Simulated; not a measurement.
**K2TiF6 (P-3m1):H_i (bond centre, by F), thermodynamic levels from a 54-atom cell**

Charge states of H_i (bond centre, by F) in K2TiF6 (P-3m1), set against the band edges. Model: a cell of 54 host atoms with 1 H put in.

Main program and level: unnamed code; place-levels on PBEsol runs: charge-transition levels and formation energies with image-charge correction and potential alignment at the atomic sites.

In doubt: warnings of the run leave room for a lower electronic state (in some of the runs), so energies may not be the lowest and differences between runs may mislead.

## Step 1: Set-up

The cell holds 55 atoms: 12 K, 6 Ti, 36 F and 1 H. Its edges and angles: a = 9.892 Å, b = 9.892 Å, c = 9.271 Å, α = 90.0°, β = 90.0°, γ = 120.0°. It derives from K2TiF6 (space group P-3m1). Nearest the centre at fractional (0.667, 0.413, 0.443): H55 at 0.00 Å, F15 at 0.93 Å, Ti36 at 0.94 Å, F48 at 2.07 Å, F50 at 2.07 Å, F12 at 2.12 Å, F17 at 2.12 Å, F54 at 2.82 Å.

As a file:

```xyz
55
Lattice="8.5671 4.9462 0.0000 -8.5671 4.9462 0.0000 0.0000 0.0000 9.2708" Properties=species:S:1:pos:R:3 pbc="T T T"
K    -5.7114    3.2975    3.2439
K     0.0000    3.2975    3.2439
K     5.7114    3.2975    3.2439
K    -2.8557    1.6487    1.3915
K     2.8557    1.6487    1.3915
K     0.0000    6.5950    1.3915
Ti    0.0000    0.0000    0.0000
Ti   -2.8557    4.9462    0.0000
Ti    2.8557    4.9462    0.0000
F     1.3456    0.7769    3.5904
F    -1.5101    5.7231    3.5904
F     4.2013    5.7231    3.5904
F    -1.3456    0.7769    3.5904
F    -4.2013    5.7231    3.5904
F     1.5101    5.7231    3.5904
F    -2.8557    3.3924    3.5904
F     2.8557    3.3924    3.5904
F     0.0000    8.3386    3.5904
F     0.0000    1.5538    1.0450
F    -2.8557    6.5000    1.0450
F     2.8557    6.5000    1.0450
F    -4.2013    4.1693    1.0450
F     1.5101    4.1693    1.0450
F     7.2215    4.1693    1.0450
F    -7.2215    4.1693    1.0450
F    -1.5101    4.1693    1.0450
F     4.2013    4.1693    1.0450
K    -5.7114    3.2975    7.8793
K     0.0000    3.2975    7.8793
K     5.7114    3.2975    7.8793
K    -2.8557    1.6487    6.0269
K     2.8557    1.6487    6.0269
K     0.0000    6.5950    6.0269
Ti    0.0000    0.0000    4.6354
Ti   -2.8557    4.9462    4.6354
Ti    2.8557    4.9462    4.6354
F     1.3456    0.7769    8.2258
F    -1.5101    5.7231    8.2258
F     4.2013    5.7231    8.2258
F    -1.3456    0.7769    8.2258
F    -4.2013    5.7231    8.2258
F     1.5101    5.7231    8.2258
F    -2.8557    3.3924    8.2258
F     2.8557    3.3924    8.2258
F     0.0000    8.3386    8.2258
F     0.0000    1.5538    5.6804
F    -2.8557    6.5000    5.6804
F     2.8557    6.5000    5.6804
F    -4.2013    4.1693    5.6804
F     1.5101    4.1693    5.6804
F     7.2215    4.1693    5.6804
F    -7.2215    4.1693    5.6804
F    -1.5101    4.1693    5.6804
F     4.2013    4.1693    5.6804
H     2.1771    5.3380    4.1077
```

Known beforehand: the electronic dielectric constant, (2.35, 2.35, 2.30), and the static one, (9.46, 9.46, 10.69), computed on the host (DFPT, PBEsol).

The cell's shortest repeat is 9.3 Å.

## Step 2: The runs of each charge state

Levels follow from differences of total energies between charge states, each relaxed by itself.

Random displacements of about 0.03 Å break the site symmetry at the start, so that the relaxation can reach a distorted minimum if there is one. Forces are taken at the zone centre alone. The cell holds 1 electron more than the neutral one, with a uniform background that keeps it neutral on the whole.

One of the inputs; charge, spin and start change from state to state.

File qm1.relax_smeared/input.yaml:

```yaml
crystal:
  lattice:
    - [8.56710102, 4.94621808, 0.0]
    - [-8.56710102, 4.94621808, 0.0]
    - [0.0, 0.0, 4.63539744]
  atoms:
    - { symbol: K, position: [0.0, 0.66666667, 0.69981207] }
    - { symbol: K, position: [0.33333333, 0.33333333, 0.69981207] }
    - { symbol: K, position: [0.66666667, 0.0, 0.69981207] }
    - { symbol: K, position: [0.0, 0.33333333, 0.30018793] }
    - { symbol: K, position: [0.33333333, 0.0, 0.30018793] }
    - { symbol: K, position: [0.66666667, 0.66666667, 0.30018793] }
    - { symbol: Ti, position: [0.0, 0.0, 0.0] }
    - { symbol: Ti, position: [0.33333333, 0.66666667, 0.0] }
    - { symbol: Ti, position: [0.66666667, 0.33333333, 0.0] }
    - { symbol: F, position: [0.15707124, 0.0, 0.77455413] }
    - { symbol: F, position: [0.49040457, 0.66666667, 0.77455413] }
    - { symbol: F, position: [0.82373791, 0.33333333, 0.77455413] }
    - { symbol: F, position: [0.0, 0.15707124, 0.77455413] }
    - { symbol: F, position: [0.33333333, 0.82373791, 0.77455413] }
    - { symbol: F, position: [0.66666667, 0.49040457, 0.77455413] }
    - { symbol: F, position: [0.17626209, 0.50959543, 0.77455413] }
    - { symbol: F, position: [0.50959543, 0.17626209, 0.77455413] }
    - { symbol: F, position: [0.84292876, 0.84292876, 0.77455413] }
    - { symbol: F, position: [0.15707124, 0.15707124, 0.22544587] }
    - { symbol: F, position: [0.49040457, 0.82373791, 0.22544587] }
    - { symbol: F, position: [0.82373791, 0.49040457, 0.22544587] }
    - { symbol: F, position: [0.17626209, 0.66666667, 0.22544587] }
    - { symbol: F, position: [0.50959543, 0.33333333, 0.22544587] }
    - { symbol: F, position: [0.84292876, 0.0, 0.22544587] }
    - { symbol: F, position: [0.0, 0.84292876, 0.22544587] }
    - { symbol: F, position: [0.33333333, 0.50959543, 0.22544587] }
    - { symbol: F, position: [0.66666667, 0.17626209, 0.22544587] }
  supercell: [1, 1, 2]
  defects:
    - { interstitial: { symbol: H, position: [0.666667, 0.412543, 0.443075] } }
total_charge: -1
basis:
  ecutwfc: 420
  xc_grid: 2
hamiltonian:
  xc: pbesol
kpoints:
  mp_grid: { grid: [1, 1, 1] }
scf:
  occupations: { method: fermi_dirac, width: 0.01 }
  max_iter: 100
output:
  forces: true
  charged_corrections: { epsilon: [2.35, 2.35, 2.3], static_epsilon: [9.46, 9.46, 10.69] }
relax:
  f_tol: 0.01
  max_steps: 80
  random_displacement: { amplitude: 0.03, seed: 8077 }
checkpoint:
  write: "../qm1.relax_smeared.run"
  compress: false
  write_wavefunctions: true
  write_every: 100000
```

On the command line:

```console
$ dft run input.yaml --threads 4 --pin off --max-ram 6594MiB --backend cpu --events-out ev --progress --plain --runs-dir out
```

The run of this state that the levels use, under PBEsol:

File qm1.point/input.yaml:

```yaml
crystal:
  checkpoint: "../qm1.relax_smeared.run"
  host: checkpoint
total_charge: -1
basis:
  ecutwfc: 420
  xc_grid: 2
hamiltonian:
  xc: pbesol
kpoints:
  mp_grid: { grid: [1, 1, 1] }
scf:
  occupations: { method: fermi_dirac, width: 0.01 }
  max_iter: 100
output:
  forces: true
  eigenvalues: true
  charged_corrections:
    epsilon: [2.35, 2.35, 2.3]
    static_epsilon: [9.46, 9.46, 10.69]
    defect_position: [0.666667, 0.412543, 0.443075]
  eigenstates: { localisation: true }
  populations: true
  band_densities: [{ bands: [v1, v1] }, { bands: [c1, c1] }]
  write_density: true
  write_potential: true
  volumetric_format: npy
checkpoint:
  read: "../qm1.relax_smeared.run"
  write: "../qm1.point.run"
  compress: false
  write_wavefunctions: false
  write_every: 100000
```

Relaxations under PBEsol at the zone centre alone; times on 4 threads of Arm Neoverse V1, shared host:

| charge | moment (μB) | occupations | outcome | steps | largest displacement against the far atoms (Å) | time |
| --- | --- | --- | --- | --- | --- | --- |
| −1 | 0 | fixed | not converged | - | - | 27 s |
| −1 | 0 | fermi-dirac | converged | 25 | 1.90 | 6.7 min |
| 0 | 1 | fixed | converged | 22 | 1.20 | 7.5 min |
| +1 | 0 | fixed | converged | 16 | 1.88 | 75 s |

Single points under PBEsol at the zone centre alone; times on 4 threads of Arm Neoverse V1, shared host:

| charge | moment (μB) | occupations | outcome | time |
| --- | --- | --- | --- | --- |
| −1 | 0 | fermi-dirac | converged | 5.5 s |
| 0 | 1 | fermi-dirac | converged | 27 s |
| +1 | 0 | fermi-dirac | converged | 5 s |

Distances (Å) from H55 to the nearest atoms after relaxation with PBEsol:

| charge | moment (μB) | 1. | 2. | 3. | 4. | 5. | 6. |
| --- | --- | --- | --- | --- | --- | --- | --- |
| −1 | 0 | F 1.14 | F 1.14 | F 2.44 | F 2.45 | Ti 2.70 | Ti 2.71 |
| 0 | 1 | F 1.11 | F 1.20 | Ti 2.13 | F 2.51 | F 2.62 | K 2.65 |
| +1 | 0 | F 1.14 | F 1.14 | F 2.42 | F 2.42 | Ti 2.71 | Ti 2.71 |

## Step 3: place-levels, PBEsol

A charged cell interacts with its images and the background, and its potential has another zero than the host's. place-levels removes the first by a point-charge model, screened by the static dielectric constant since the ions have relaxed around the charge, and the second by comparing potentials at atoms far from the defect.

The host is a run of the defect-free crystal in the same cutoffs, grids and k-points, so that basis and sampling errors cancel in part in the differences. The host is run in a cell of 27 atoms on a matching mesh. Its band edges are searched through the zone by a band path, so the gap is smaller than, or equal to, that on the mesh. Chemical potentials are energies per atom of H (H2 molecule), run with the same functional and cutoff.

File levels.point.yaml:

```yaml
host:
  run: host.point.run
states: [qm1.point.run, q0_M1.point.run, qp1.point.run]
geometry_from:
  qm1.point.run: qm1.relax_smeared.run
  q0_M1.point.run: q0_M1.relax.run
  qp1.point.run: qp1.relax.run
  host.point.run: host.relax.run
chemical_potentials:
  H:
    energy: -15.609288
    dataset: "<sha256 of the dataset>"
```

On the command line:

```console
$ dft place-levels levels.point.yaml -- --threads 4 --pin off --max-ram 6594MiB
```

Numbers of over 12 decimals in the logs are rounded to 6 here.

The log of the run:

```text
[... repeated set-up lines and file paths are left out, and long positions are rounded to six places ...]
(+1/0) 5.374 eV above the valence edge, in the conduction band; not on the lower envelope
(0/-1) 4.629 eV above the valence edge, 0.376 eV under the conduction edge; not on the lower envelope
(+1/-1) 5.002 eV above the valence edge, 0.003 eV under the conduction edge: charges between them are lowest nowhere
formation energy of charge +1: -3.429 eV with the Fermi level at the valence edge
formation energy of charge 0: +1.946 eV with the Fermi level at the valence edge
formation energy of charge -1: +6.575 eV with the Fermi level at the valence edge
  edges by pbesol, gap 5.005 eV; the host is sampled to repeats of 9.27 Å
  the defect's cells are sampled to repeats of 9.27 Å, like sampling
  charge +1: -61948.4301 eV with its correction of +0.295 eV, at epsilon [9.46, 9.46, 10.69], aligned at sites: +0.0688 eV, mean over 29 atomic sites at or beyond 4.64 Å from the defect at [0.6667, 0.4125, 0.4431], with +0.000000 for the charge's moments and [...]
  charge 0: +0.000 eV for its dipole among its images, +0.000 omitted
  states[1] (q0_M1.point.run): levels filled in part (TS 0.010 eV): its energy is of no whole electron's
  charge -1: -61935.2037 eV with its correction of -0.156 eV, at epsilon [9.46, 9.46, 10.69], aligned at sites: +0.3823 eV, mean over 29 atomic sites at or beyond 4.64 Å from the defect at [0.6667, 0.4125, 0.4431], with +0.000000 for the charge's moments and [...]
  states[0] (qm1.point.run): levels filled in part (TS 0.047 eV): its energy is of no whole electron's
  of states[2] (qp1.point.run): how wide its charge is, is not read beside other atoms or cores, and a band state would take no correction. [...]
  of states[1] (q0_M1.point.run): its only k-point is the zone centre, where a defect's energies can be off by tenths of an eV or more: see "From the zone centre to a mesh" in the quickstart; [...]
  of states[0] (qm1.point.run): how wide its charge is, is not read beside other atoms or cores, and a band state would take no correction. [...]
```

Wall time 0.2 s (4 threads of Arm Neoverse V1, shared host).

Under PBEsol the gap is 5.00 eV, (+1/0) 5.37 (outside the gap), (0/−1) 4.63 eV; the steps are inverted, so the lowest state changes at (+1/−1) 5.00 eV.

Levels between the charges placed, in eV above the valence top:

|  | gap (eV) | (+1/0) | (0/−1) |
| --- | --- | --- | --- |
| PBEsol | 5.00 | 5.37 | 4.63 |

Corrections by state:

| charge | moment (μB) | image terms and alignment (eV) | band filling (eV) | ε used | over the lowest of its charge, as the program ranks them, band filling apart (eV) |
| --- | --- | --- | --- | --- | --- |
| +1 | 0.0 | 0.295 | - | principal values (9.46, 9.46, 10.69) | 0.000 |
| 0 | 1.0 | 0.000 | - | - | 0.000 |
| −1 | 0.0 | -0.156 | - | principal values (9.46, 9.46, 10.69) | 0.000 |

From the program's caveats on the states, each cut to its opening words:

- charge +1, −1: how wide its charge is, is not read beside other atoms or cores, and a band state would take no correction
- charge +1, 0 (1 μB), −1: its only k-point is the zone centre, where a defect's energies can be off by tenths of an eV or more
- charge 0 (1 μB): its displacements don't fall off away from the defect: farther atoms stand 0.048 Å off the host's places
- charge 0 (1 μB): flagged: stability check not made

Chemical potentials of the elements' reference phases, run alike. Formation energies (elemental references), with the Fermi level at the valence top and at the conduction bottom (gap 5.00 eV):

| charge | at valence top (eV) | at conduction bottom (eV) | correction included (eV) |
| --- | --- | --- | --- |
| +1 | -3.43 | 1.58 | 0.30 |
| 0 | 1.95 | 1.95 | 0.00 |
| −1 | 6.57 | 1.57 | -0.16 |

Fermi level (eV), lowest formation energy (eV) and a bar from the least value:
```
     0.00      -3.43 
     0.45      -2.97 ###
     0.91      -2.52 #####
     1.36      -2.06 ########
     1.82      -1.61 ###########
     2.27      -1.16 ##############
     2.73      -0.70 ################
     3.19      -0.24 ###################
     3.64       0.21 ######################
     4.10       0.67 #########################
     4.55       1.12 ###########################
     5.00       1.57 ##############################
```

## Step 4: Placing the levels, r2SCAN

r2SCAN on the same structure is run to see how far the result rests on the functional, though not on the errors that semilocal functionals share.

File qm1.r2scan/input.yaml:

```yaml
crystal:
  checkpoint: "../qm1.relax_smeared.run"
  host: checkpoint
total_charge: -1
basis:
  ecutwfc: 500
  xc_grid: 2
hamiltonian:
  xc: r2scan
kpoints:
  mp_grid: { grid: [1, 1, 1] }
scf:
  occupations: { method: fermi_dirac, width: 0.01 }
  max_iter: 100
output:
  forces: true
  eigenvalues: true
  charged_corrections:
    epsilon: [2.35, 2.35, 2.3]
    static_epsilon: [9.46, 9.46, 10.69]
    defect_position: [0.666667, 0.412543, 0.443075]
checkpoint:
  write: "../qm1.r2scan.run"
  compress: false
  write_wavefunctions: false
  write_every: 100000
```

Elapsed: 29 s, on 4 threads; peak memory 1.4 GiB.

File levels.r2scan.yaml:

```yaml
host:
  run: host.r2scan.run
states: [qm1.r2scan.run, q0_M1.r2scan.run, qp1.r2scan.run]
geometry_from:
  qm1.r2scan.run: qm1.relax_smeared.run
  q0_M1.r2scan.run: q0_M1.relax.run
  qp1.r2scan.run: qp1.relax.run
  host.r2scan.run: host.relax.run
chemical_potentials:
  H:
    energy: -15.945667
    dataset: "<sha256 of the dataset>"
```

On the command line:

```console
$ dft place-levels levels.r2scan.yaml -- --threads 4 --pin off --max-ram 6594MiB
```

The log of the run:

```text
(+1/0) 5.666 eV above the valence edge, in the conduction band; not on the lower envelope
[...]
formation energy of charge +1: -3.513 eV with the Fermi level at the valence edge
formation energy of charge 0: +2.154 eV with the Fermi level at the valence edge
formation energy of charge -1: +7.390 eV with the Fermi level at the valence edge
  edges by r2scan, gap 5.491 eV; the host is sampled to repeats of 9.27 Å
[... the lines on each state left out ...]
```

Run time: 0.2 s. Hardware: 4 threads.

Under r2SCAN the gap is 5.49 eV, (+1/0) 5.67 (outside the gap), (0/−1) 5.24 eV; the steps are inverted, so the lowest state changes at (+1/−1) 5.45 eV; the stage before (PBEsol) gave a gap of 5.00 eV and levels within 0.61 eV of these.

## Step 5: A changed set-up

The levels are placed again with one choice changed, to see how much they rest on it.

levels.try0.yaml is levels.point.yaml with these lines changed:

```diff
+epsilon: 1.0001
+static_epsilon: 1.0001
```

On the command line:

```console
$ dft place-levels levels.try0.yaml -- --threads 4 --pin off --max-ram 6594MiB
```

The log of the run:

```text
(+1/0) 4.054 eV above the valence edge, 0.951 eV under the conduction edge
(0/-1) 5.005 eV above the valence edge (+5.952 eV without the band-filling correction), 0.000 eV under the conduction edge
formation energy of charge +1: -2.108 eV with the Fermi level at the valence edge
formation energy of charge 0: +1.946 eV with the Fermi level at the valence edge
formation energy of charge -1: +6.950 eV with the Fermi level at the valence edge
  edges by pbesol, gap 5.005 eV; the host is sampled to repeats of 9.27 Å
[... the lines on each state left out ...]
```

The job ended after 0.19 s (4 threads of Arm Neoverse V1, shared host).

The change: no screening of the image charge.

Levels in eV above the valence top; the changed ones are not the defect's:

|  | gap (eV) | (+1/0) | (0/−1) |
| --- | --- | --- | --- |
| changed | 5.00 | 4.05 | 5.00 |
| as set up | 5.00 | 5.37 | 4.63 |

The largest shift is 1.32 eV, band-filling terms included.

## Step 6: The ladder

Levels between neighbouring charges, in eV above each run's own valence top:

|  | gap (eV) | (+1/0) | (0/−1) | CPU time a state at this stage (restarts are quicker than cold starts) |
| --- | --- | --- | --- | --- |
| PBEsol, zone centre alone | 5.00 | 5.37 | 4.63 | 47 s |
| r2SCAN on PBEsol structures, zone centre alone | 5.49 | 5.67 | 5.24 | 2.7 min |

## Step 7: Results

* gap of the host: 5.00 eV (PBEsol)
* level (plus 1/0): 5.37 eV above the valence top, past the conduction bottom, not a change between lowest states
* level (0/minus 1): 4.63 eV above the valence top, not a change between lowest states
* lowest of the charges placed, just above the valence top (0.02 eV): +1
* lowest of the charges placed, just below the conduction bottom (0.02 eV): +1
* lowest formation energy at mid-gap of the charges run, elemental references: -0.93 eV

Of the charges placed (−1, 0 and +1), +1 is the lowest from 0.02 eV above the valence top to 0.02 eV below the conduction bottom, a gap of 5.00 eV. Charges above +1 were not placed, so these runs say nothing of levels that involve them. States placed: +1 at 0 μB; 0 at 1 μB; −1 at 0 μB. Other spin states or structures, where not listed, weren't placed. At charge −1, 0 and +1 the atom put in ends up to 1.9 Å from its starting place, so the name tells the start alone and the levels can join different sites. H is taken at its element; compounds, which aren't counted here, bound the chemical potentials and would shift these formation energies. What this leaves open: sampling at the zone centre alone can move energies of charged and open-shell states by tenths of an eV or more in cells of this size; PBEsol makes the gap too small and tends to spread out bound carriers; where a gas molecule sets a chemical potential or the host's formation energy, its binding is uncorrected.

[Logs are printed without paths, hosts, clocks, repeated set-up lines and the standing remarks that a program may print on its own settings, such as how far it seeks lower states.]

[Hosts, paths, dates, database ids (printed as entryN), source tags and the programs' standing remarks are cut or masked in the printed files.]

[Where a table of states has a column of steps, it counts the stored structures, which are thinned; the runs took as many ionic steps or more.]

[A defect's name tells the site on which it was built; relaxed atoms can leave that site.]

[For some hosts the program warned that the k-mesh of the response run may be too coarse for force constants and the static dielectric constant; such warnings are not shown here.]
